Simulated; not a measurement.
Planning a run of the program on Ag2S (P2_1/c). The input:

```yaml
crystal:
  lattice:
    - [4.231, 0.0, 0.0]
    - [0.0, 6.93, 0.0]
    - [-2.9302236439, 0.0, 7.7552644279]
  atoms:
    - { symbol: Ag, position: [0.4562, 0.9831, 0.6925] }
    - { symbol: Ag, position: [0.5438, 0.4831, 0.8075] }
    - { symbol: Ag, position: [0.5438, 0.0169, 0.3075] }
    - { symbol: Ag, position: [0.4562, 0.5169, 0.1925] }
    - { symbol: Ag, position: [0.8535, 0.6787, 0.5638] }
    - { symbol: Ag, position: [0.1465, 0.1787, 0.9362] }
    - { symbol: Ag, position: [0.1465, 0.3213, 0.4362] }
    - { symbol: Ag, position: [0.8535, 0.8213, 0.0638] }
    - { symbol: S, position: [0.2388, 0.762, 0.8694] }
    - { symbol: S, position: [0.7612, 0.262, 0.6306] }
    - { symbol: S, position: [0.7612, 0.238, 0.1306] }
    - { symbol: S, position: [0.2388, 0.738, 0.3694] }
kpoints:
  mp_grid: { grid: [6, 4, 4] }
hamiltonian:
  xc: lda
scf:
  occupations: { method: fixed }
dielectric: {}
```

```sh
dft run input.yaml --threads 3 --pin off --max-ram 92160MiB --backend cuda --events-out ev --progress --plain --runs-dir out --devices 1 --max-vram 13GiB
```

Question: How long will it take on 1 × NVIDIA H100 80GB HBM3 (shared by 6 runs) with 3 threads of AMD EPYC 7R13 (Zen 3), shared host, and how much memory?

It took 5.3 min; on shared hardware allow 2.7 min to 11 min. Peak host memory was 16 GiB.

[Paths, hosts, dates, memory and timing lines, banners, echoed tables and standing remarks are left out of the program output.]

[Logs are printed without paths, hosts, clocks, repeated set-up lines and the standing remarks that a program may print on its own settings, such as how far it seeks lower states.]

[Runs of the session that timed out or met a known fault of the program may be left out.]

[Cells called generated may have been cut or substituted from an entry of the Crystallography Open Database or the Materials Project.]

[Hosts, paths, dates, database ids (printed as entryN), source tags and the programs' standing remarks are cut or masked in the printed files.]
